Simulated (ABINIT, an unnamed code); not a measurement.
# Ruthenium (P6_3/mmc): phonons and their coupling to the electrons, part 5 of 6

How strong is the electron-phonon coupling in Ruthenium (P6_3/mmc)?

ABINIT 10.8.3; DFT LDA, scalar-relativistic, plane waves, PseudoDojo norm-conserving pseudopotentials.

So far, electron-phonon coupling constant: step 10 (electron-phonon sums) 0.555. Also logarithmic mean frequency weighted by the coupling (K): step 10 306. The relaxed cell has a = 2.675, c = 4.234 Å (conventional setting).

### Step 11. Electron-phonon sums

The same sum with Gaussians of 0.14 eV shows how far λ hangs on the way of summing.

File eph.abi:

```
# electron-phonon driver
optdriver 7
eph_task 1
getwfk_filepath "nscfo_WFK"
getddb_filepath "all_DDB"
getdvdb_filepath "all_DVDB"
ddb_ngqpt 3 3 2
eph_intmeth 1
eph_fsmear 0.005
eph_fsewin 0.15
symdynmat 0
dipdip 0
dipquad 0
quadquad 0
ph_ngqpt 12 12 12
ph_nqshift 1
ph_qshift 0.0 0.0 0.0
ph_intmeth 1
ph_smear 3.0 meV
ph_ndivsm 8
ph_nqpath 8
ph_qpath 
    0.0 0.0 0.0
    0.5 0.0 0.0
    0.33333333 0.33333333 0.0
    0.0 0.0 0.0
    0.0 0.0 0.5
    0.5 0.0 0.5
    0.33333333 0.33333333 0.5
    0.0 0.0 0.5
prtphdos 0

# basis, mesh and filling
ecut 40.0
ngkpt 24 24 12
nshiftk 1
shiftk 0.0 0.0 0.0
istwfk *1
occopt 7
tsmear 0.01
nband 24
nstep 100
diemac 1000000.0
prtebands 0
prtgsr 0

# cell and atoms
acell 3*1.0 Angstrom
rprim 
    2.67490109 0.0 0.0
    -1.337450545 2.316532296 0.0
    0.0 0.0 4.233698877
ntypat 1
znucl 44
natom 2
typat 1 1
xred 
    1/3 2/3 0.25
    2/3 1/3 0.75
pp_dirpath "./pseudo"
pseudos "Ru.upf"
```

Command:

```console
$ OMP_NUM_THREADS=1 mpirun -n 16 abinit eph.abi > eph.log
```

eph.abo, the main output file:

```text
[banners, grids, parts of the stress and lines that vanish by symmetry left out]
- input  file    -> eph.abi
- output file    -> eph.abo
- root for input  files -> ephi
- root for output files -> epho

 Symmetries : space group P6_3/m m c (#194); Bravais hP (primitive hexag.)
================================================================================
 Values of the parameters that define the memory need of the present run
     intxc =       0    ionmov =       0      iscf =       7    lmnmax =       6
     lnmax =       6     mgfft =      48  mpssoang =       3    mqgrid =    3001
     natom =       2  nloc_mem =       1    nspden =       1   nspinor =       1
    nsppol =       1      nsym =      24    n1xccc =    2501    ntypat =       1
    occopt =       7   xclevel =       1
-    mband =          24        mffmem =           1         mkmem =          27
       mpw =        2164          nfft =       43200          nkpt =         427
================================================================================
================================================================================

--------------------------------------------------------------------------------
------------- Echo of variables that govern the present computation ------------
--------------------------------------------------------------------------------
-
- outvars: echo of selected default values
-   iomode0 =  0 , fftalg0 =312 , wfoptalg0 =  0
-
- outvars: echo of global parameters not present in the input file
-  max_nthreads =    1
-
 -outvars: echo values of preprocessed input variables --------
            acell      1.8897261259E+00  1.8897261259E+00  1.8897261259E+00 Bohr
              amu      1.01070000E+02
        ddb_ngqpt        3    3    2
           dipdip           0
          dipquad           0
             ecut      4.00000000E+01 Hartree
       eph_fsewin      1.50000000E-01 Hartree
       eph_fsmear      5.00000000E-03 Hartree
      eph_intmeth           1
-          fftalg         312
           istwfk        1    0    0    0    0    0    0    0    0    0
                         0    0    1    0    0    0    0    0    0    0
                         0    0    0    0    0    0    0    0    0    0
                         0    0    0    0    0    0    0    0    0    0
                         0    0    0    0    0    0    0    0    0    0
                       outvar_i_n : Printing only first  50 k-points.
              ixc       -1012
              kpt      0.00000000E+00  0.00000000E+00  0.00000000E+00
                       4.16666667E-02  0.00000000E+00  0.00000000E+00
                       8.33333333E-02  0.00000000E+00  0.00000000E+00
                       1.25000000E-01  0.00000000E+00  0.00000000E+00
                       [...]
                       outvar_i_n : Printing only first  50 k-points.
         kptrlatt       24    0    0      0   24    0      0    0   12
          kptrlen      9.60063765E+01
P           mkmem          27
            natom           2
            nband          24
            ngfft          30      30      48
             nkpt         427
            nstep         100
             nsym          24
           ntypat           1
              occ      2.000000  2.000000  2.000000  2.000000  2.000000  2.000000
                       2.000000  2.000000  2.000000  2.000000  2.000000  2.000000
                       2.000000  2.000000  2.000000  2.000000  0.000000  0.000000
                       0.000000  0.000000  0.000000  0.000000  0.000000  0.000000
                       [...]
                       prtocc : prtvol=0, do not print more k-points.
           occopt           7
        optdriver           7
       ph_intmeth        1
        ph_ndivsm           8
         ph_ngqpt       12   12   12
        ph_nqpath           8
         ph_smear      1.10247967E-04 Hartree
        prtebands           0
           prtgsr           0
         prtphdos           0
         quadquad           0
            rprim      2.6749010900E+00  0.0000000000E+00  0.0000000000E+00
                      -1.3374505450E+00  2.3165322960E+00  0.0000000000E+00
                       0.0000000000E+00  0.0000000000E+00  4.2336988770E+00
          spgroup         194
        symdynmat        0
           symrel      1  0  0   0  1  0   0  0  1      -1  0  0   0 -1  0   0  0 -1
                       0  1  0   1  0  0   0  0  1       0 -1  0  -1  0  0   0  0 -1
                       1  1  0  -1  0  0   0  0  1      -1 -1  0   1  0  0   0  0 -1
                      -1  0  0   1  1  0   0  0  1       1  0  0  -1 -1  0   0  0 -1
                       [...]
            tnons      0.0000000  0.0000000  0.0000000     0.0000000  0.0000000  0.0000000
                       0.0000000  0.0000000  0.5000000     0.0000000  0.0000000  0.5000000
                       0.0000000  0.0000000  0.5000000     0.0000000  0.0000000  0.5000000
                       0.0000000  0.0000000  0.0000000     0.0000000  0.0000000  0.0000000
                       [...]
            typat      1  1
              wtk        0.00014    0.00087    0.00087    0.00087    0.00087    0.00087
                         0.00087    0.00087    0.00087    0.00087    0.00087    0.00087
                         0.00043    0.00087    0.00174    0.00174    0.00174    0.00174
                         0.00174    0.00174    0.00174    0.00174    0.00174    0.00174
                       [...]
                       outvars : Printing only first  50 k-points.
           xangst      2.8838350122E-17  1.5443548640E+00  1.0584247193E+00
                       1.3374505450E+00  7.7217743200E-01  3.1752741578E+00
            xcart      5.4496583653E-17  2.9184077342E+00  2.0001328443E+00
                       2.5274152370E+00  1.4592038671E+00  6.0003985328E+00
             xred      3.3333333333E-01  6.6666666667E-01  2.5000000000E-01
                       6.6666666667E-01  3.3333333333E-01  7.5000000000E-01
            znucl       44.00000

================================================================================

 chkinp: Checking input parameters for consistency.

================================================================================
== DATASET  1 ==================================================================
-   mpi_nproc: 16, omp_nthreads: 1 (-1 if OMP is not activated)

--- !DatasetInfo
iteration_state: {dtset: 1, }
dimensions: {natom: 2, nkpt: 427, mband: 24, nsppol: 1, nspinor: 1, nspden: 1, mpw: 2164, }
cutoff_energies: {ecut:  40.0, pawecutdg:  -1.0, }
electrons: {nelect:   3.20000000E+01, charge:   0.00000000E+00, occopt:   7.00000000E+00, tsmear:   1.00000000E-02, }
meta: {optdriver: 7, eph_task: 1, }
...

 mkfilename: getwfk from: nscfo_WFK

 mkfilename: getddb from: all_DDB

 mkfilename: getdvdb from: all_DVDB

- Reading GS states from WFK file: nscfo_WFK
- Reading DDB from file: all_DDB
- Reading DVDB from file: all_DVDB

  ==== Info on the Cryst% object ====
 Real(R)+Recip(G) space primitive vectors, cartesian coordinates (Bohr,Bohr^-1):
 R(1)=  5.0548305  0.0000000  0.0000000  G(1)=  0.1978306  0.1142175  0.0000000
 R(2)= -2.5274152  4.3776116  0.0000000  G(2)=  0.0000000  0.2284351  0.0000000
 R(3)=  0.0000000  0.0000000  8.0005314  G(3)=  0.0000000  0.0000000  0.1249917
 Unit cell volume ucvol=  1.7703643E+02 bohr^3
 Angles (23,13,12)=  9.00000000E+01  9.00000000E+01  1.20000000E+02 degrees
 Time-reversal symmetry is present
 Reduced atomic positions [iatom, xred, symbol]:
    1)    0.3333333  0.6666667  0.2500000  Ru
    2)    0.6666667  0.3333333  0.7500000  Ru

 DDB file with 6 blocks has been read.
- Cannot find dielectric tensor and Born effective charges in DDB file: all_DDB
 Values initialized with zeros.
- Cannot find quadrupole tensor in DDB file: all_DDB
 Values initialized with zeros.
       Homogeneous q point set in the B.Z.
 Grid q points  :       18
  1)   0.00000000E+00  0.00000000E+00  0.00000000E+00
  2)   3.33333333E-01  0.00000000E+00  0.00000000E+00
  3)  -3.33333333E-01  0.00000000E+00  0.00000000E+00
  4)   0.00000000E+00  3.33333333E-01  0.00000000E+00
  5)   3.33333333E-01  3.33333333E-01  0.00000000E+00
  6)  -3.33333333E-01  3.33333333E-01  0.00000000E+00
  7)   0.00000000E+00 -3.33333333E-01  0.00000000E+00
  8)   3.33333333E-01 -3.33333333E-01  0.00000000E+00
  9)  -3.33333333E-01 -3.33333333E-01  0.00000000E+00
 10)   0.00000000E+00  0.00000000E+00  5.00000000E-01
 11)   3.33333333E-01  0.00000000E+00  5.00000000E-01
 12)  -3.33333333E-01  0.00000000E+00  5.00000000E-01
 13)   0.00000000E+00  3.33333333E-01  5.00000000E-01
 14)   3.33333333E-01  3.33333333E-01  5.00000000E-01
 15)  -3.33333333E-01  3.33333333E-01  5.00000000E-01
 16)   0.00000000E+00 -3.33333333E-01  5.00000000E-01
 17)   3.33333333E-01 -3.33333333E-01  5.00000000E-01
 18)  -3.33333333E-01 -3.33333333E-01  5.00000000E-01

 The interatomic forces have been obtained

--- Pseudopotential description ------------------------------------------------
- pspini: atom type   1  psp file is ./pseudo/Ru.upf

   1.29951929E+03                                ecore*ucvol(ha*bohr**3)
--------------------------------------------------------------------------------

 Linear tetrahedron method.
 Mesh step:  10.0 (meV) with npts: 10254
 From emin: -60.4 to emax:  42.2 (eV)
 Number of k-points in the IBZ: 427
 Fermi level:   1.81703609E+01 (eV)
 Total electron DOS at Fermi level in states/eV:   1.55909813E+00
 Total number of electrons at eF:   32.0

- Writing electron DOS to file: epho_EDOS

 ==== Fermi surface info ====
 FS integration done with gaussian method and broadening:  0.1 (meV)
 Total number of k-points in the full mesh: 6912
 For spin: 1
    Number of BZ k-points close to the Fermi surface: 6912 [100.0 %]
    Maximum number of bands crossing the Fermi level: 10
    min band: 11
    Max band: 20

 q-point =    0.000000E+00    0.000000E+00    0.000000E+00
 Mode number    Frequency (Ha)  Linewidth (Ha)  Lambda(q,n)
    1        0.000000E+00    0.000000E+00    0.000000E+00
    2        0.000000E+00    0.000000E+00    0.000000E+00
    3        0.000000E+00    0.000000E+00    0.000000E+00
    4        9.215133E-04    2.680487E-05    2.368298E-01
    5        9.215133E-04    2.680477E-05    2.368290E-01
    6        1.258857E-03    1.660030E-05    7.859392E-02

 q-point =    3.333333E-01    0.000000E+00    0.000000E+00
 Mode number    Frequency (Ha)  Linewidth (Ha)  Lambda(q,n)
    1        6.474755E-04    3.420262E-06    6.121230E-02
    2        7.214628E-04    3.985603E-06    5.745028E-02
    3        9.985249E-04    1.753946E-05    1.319850E-01
    4        1.042777E-03    5.580430E-06    3.850442E-02
    5        1.057711E-03    1.026537E-05    6.884405E-02
    6        1.153138E-03    1.783956E-05    1.006578E-01

 q-point =    3.333333E-01    3.333333E-01    0.000000E+00
 Mode number    Frequency (Ha)  Linewidth (Ha)  Lambda(q,n)
    1        8.500339E-04    1.254721E-05    1.302869E-01
    2        8.500339E-04    1.254721E-05    1.302869E-01
[...]
q-point =    0.000000E+00    0.000000E+00    5.000000E-01
 Mode number    Frequency (Ha)  Linewidth (Ha)  Lambda(q,n)
[...]
q-point =    3.333333E-01    0.000000E+00    5.000000E-01
 Mode number    Frequency (Ha)  Linewidth (Ha)  Lambda(q,n)
[...]
6        1.251334E-03    9.297224E-06    4.454848E-02

 q-point =    3.333333E-01    3.333333E-01    5.000000E-01
 Mode number    Frequency (Ha)  Linewidth (Ha)  Lambda(q,n)
    1        8.575706E-04    1.054943E-05    1.076255E-01
    2        8.575706E-04    1.054943E-05    1.076255E-01
    3        1.129756E-03    1.947482E-05    1.144802E-01
    4        1.129756E-03    1.947482E-05    1.144801E-01
    5        1.147900E-03    1.279512E-05    7.285545E-02
    6        1.147900E-03    1.279512E-05    7.285546E-02

 lambda=   0.4709

== END DATASET(S) ==============================================================
================================================================================

 -outvars: echo values of variables after computation
            acell      1.8897261259E+00  1.8897261259E+00  1.8897261259E+00 Bohr
           etotal      0.0000000000E+00
            fcart      0.0000000000E+00  0.0000000000E+00  0.0000000000E+00
           strten      0.0000000000E+00  0.0000000000E+00  0.0000000000E+00
================================================================================
```

Numbers from this step:

| Property | Result |
| --- | --- |
| electron-phonon coupling constant | 0.4709 |
| logarithmic mean frequency weighted by the coupling | 298.7 K |

Couplings of single modes at the solved wavevectors; frequencies and widths converted from Hartree. Mode couplings:

```
    q (fractions)  mode  frequency (cm⁻¹)  lambda  linewidth (GHz)
            0 0 0     4             202.2  0.2368            176.4
            0 0 0     5             202.2  0.2368            176.4
            0 0 0     6             276.3  0.0786            109.2
       0.3333 0 0     1             142.1  0.0612             22.5
       0.3333 0 0     2             158.3  0.0575            26.22
       0.3333 0 0     3             219.2   0.132            115.4
       0.3333 0 0     4             228.9  0.0385            36.72
       0.3333 0 0     5             232.1  0.0688            67.54
       0.3333 0 0     6             253.1  0.1007            117.4
  0.3333 0.3333 0     1             186.6  0.1303            82.56
  0.3333 0.3333 0     2             186.6  0.1303            82.56
  0.3333 0.3333 0     3             220.5  0.1405            124.4
  0.3333 0.3333 0     4             220.5  0.1405            124.4
  0.3333 0.3333 0     5             222.1  0.0705            63.35
  0.3333 0.3333 0     6             278.8  0.0888            125.6
          0 0 0.5     1             142.3  0.0497            18.32
          0 0 0.5     2             142.3  0.0497            18.32
          0 0 0.5     3             142.3  0.0497            18.32
          0 0 0.5     4             142.3  0.0497            18.32
          0 0 0.5     5             221.4  0.0351            31.33
          0 0 0.5     6             221.4  0.0351            31.33
     0.3333 0 0.5     1               176  0.0989            55.79
     0.3333 0 0.5     2               176  0.0989            55.79
     0.3333 0 0.5     3             198.5  0.0499            35.82
     0.3333 0 0.5     4             198.5  0.0499            35.82
     0.3333 0 0.5     5             274.6  0.0446            61.17
     0.3333 0 0.5     6             274.6  0.0445            61.17
0.3333 0.3333 0.5     1             188.2  0.1076            69.41
0.3333 0.3333 0.5     2             188.2  0.1076            69.41
0.3333 0.3333 0.5     3               248  0.1145            128.1
0.3333 0.3333 0.5     4               248  0.1145            128.1
0.3333 0.3333 0.5     5             251.9  0.0729            84.19
0.3333 0.3333 0.5     6             251.9  0.0729            84.19
```

The run also writes an interpolated α²F; it is smeared by 3 meV, which distorts soft spectra, and is not used here.

λ sums to 0.47 on the q mesh, where the acoustic modes at Γ count as zero, against 0.56 by tetrahedra; the strongest single coupling, 0.24, is that of mode 4 at q = (0 0 0).

### Step 12. Coupling on the Fermi surface

The same sum with Gaussians of 0.27 eV shows how far λ hangs on the way of summing.

eph.abi, as its differences from that of step 11:

```diff
@@ -8,3 +8,3 @@
 eph_intmeth 1
-eph_fsmear 0.005
+eph_fsmear 0.01
 eph_fsewin 0.15
```

eph.abo, the main output file:

```text
[banners, grids, parts of the stress and lines that vanish by symmetry left out]
- input  file    -> eph.abi
- output file    -> eph.abo
- root for input  files -> ephi
[...]
Symmetries : space group P6_3/m m c (#194); Bravais hP (primitive hexag.)
[...]
mpw =        2164          nfft =       43200          nkpt =         427
[...]
== DATASET  1 ==================================================================
[...]
cutoff_energies: {ecut:  40.0, pawecutdg:  -1.0, }
[...]
Total number of k-points in the full mesh: 6912
[...]
lambda=   0.4512
[...]
fcart      0.0000000000E+00  0.0000000000E+00  0.0000000000E+00
           strten      0.0000000000E+00  0.0000000000E+00  0.0000000000E+00
================================================================================

[key lines of the parts left out:]
Fermi level:   1.81703609E+01 (eV)
```

This step gave:

```
electron-phonon coupling constant                   : 0.4512
logarithmic mean frequency weighted by the coupling : 295.5 K
```

Couplings of single modes at the solved wavevectors; frequencies and widths converted from Hartree. Mode couplings:

```
    q (fractions)  mode  frequency (cm⁻¹)  lambda  linewidth (GHz)
            0 0 0     4             202.2  0.1435            106.8
            0 0 0     5             202.2  0.1435            106.8
            0 0 0     6             276.3  0.0502             69.8
       0.3333 0 0     1             142.1  0.0718             26.4
       0.3333 0 0     2             158.3  0.0608            27.75
       0.3333 0 0     3             219.2  0.1488            130.1
       0.3333 0 0     4             228.9    0.04            38.17
       0.3333 0 0     5             232.1  0.0702            68.86
       0.3333 0 0     6             253.1  0.0877            102.2
  0.3333 0.3333 0     1             186.6  0.1618            102.5
  0.3333 0.3333 0     2             186.6  0.1618            102.5
  0.3333 0.3333 0     3             220.5  0.1125            99.56
  0.3333 0.3333 0     4             220.5  0.1125            99.56
  0.3333 0.3333 0     5             222.1  0.0916            82.25
  0.3333 0.3333 0     6             278.8  0.0714              101
          0 0 0.5     1             142.3  0.0403            14.86
          0 0 0.5     2             142.3  0.0403            14.86
          0 0 0.5     3             142.3  0.0403            14.86
          0 0 0.5     4             142.3  0.0403            14.86
          0 0 0.5     5             221.4  0.0368            32.88
          0 0 0.5     6             221.4  0.0368            32.88
     0.3333 0 0.5     1               176  0.0988            55.73
     0.3333 0 0.5     2               176  0.0988            55.73
     0.3333 0 0.5     3             198.5  0.0486            34.83
     0.3333 0 0.5     4             198.5  0.0486            34.83
     0.3333 0 0.5     5             274.6  0.0408            55.96
     0.3333 0 0.5     6             274.6  0.0408            55.96
0.3333 0.3333 0.5     1             188.2  0.0951            61.33
0.3333 0.3333 0.5     2             188.2  0.0951            61.33
0.3333 0.3333 0.5     3               248  0.0909            101.8
0.3333 0.3333 0.5     4               248  0.0909            101.8
0.3333 0.3333 0.5     5             251.9   0.062            71.69
0.3333 0.3333 0.5     6             251.9   0.062            71.69
```

The run also writes an interpolated α²F; it is smeared by 3 meV, which distorts soft spectra, and is not used here.

λ sums to 0.45 on the q mesh, where the acoustic modes at Γ count as zero, against 0.56 by tetrahedra; the strongest single coupling, 0.16, is that of mode 1 at q = (0.3333 0.3333 0).

### Step 13. The ways of summing compared

On a dense enough mesh, tetrahedra and narrow Gaussians give the same coupling.

λ by way of summing:

```
Fermi-surface sums  lambda (q mesh)  ω_log (K)
        tetrahedra           0.5552      306.1
 Gaussian 0.005 Ha           0.4709      298.7
  Gaussian 0.01 Ha           0.4512      295.5
```

An estimate of Tc was made after this but is left out: it hangs exponentially on λ, which these sums or this cell don't settle.

On the q mesh λ spans 0.45 to 0.56, the two Gaussian sums agreeing with each other and not with the tetrahedra, so it is not settled.

[end of part 5 of 6]

[Host names and launcher messages were left out of these logs when they were recorded.]

[Logs are printed without paths, hosts, clocks, repeated set-up lines and the standing remarks that a program may print on its own settings, such as how far it seeks lower states.]

[Hosts, paths, dates, database ids (printed as entryN), source tags and the programs' standing remarks are cut or masked in the printed files.]
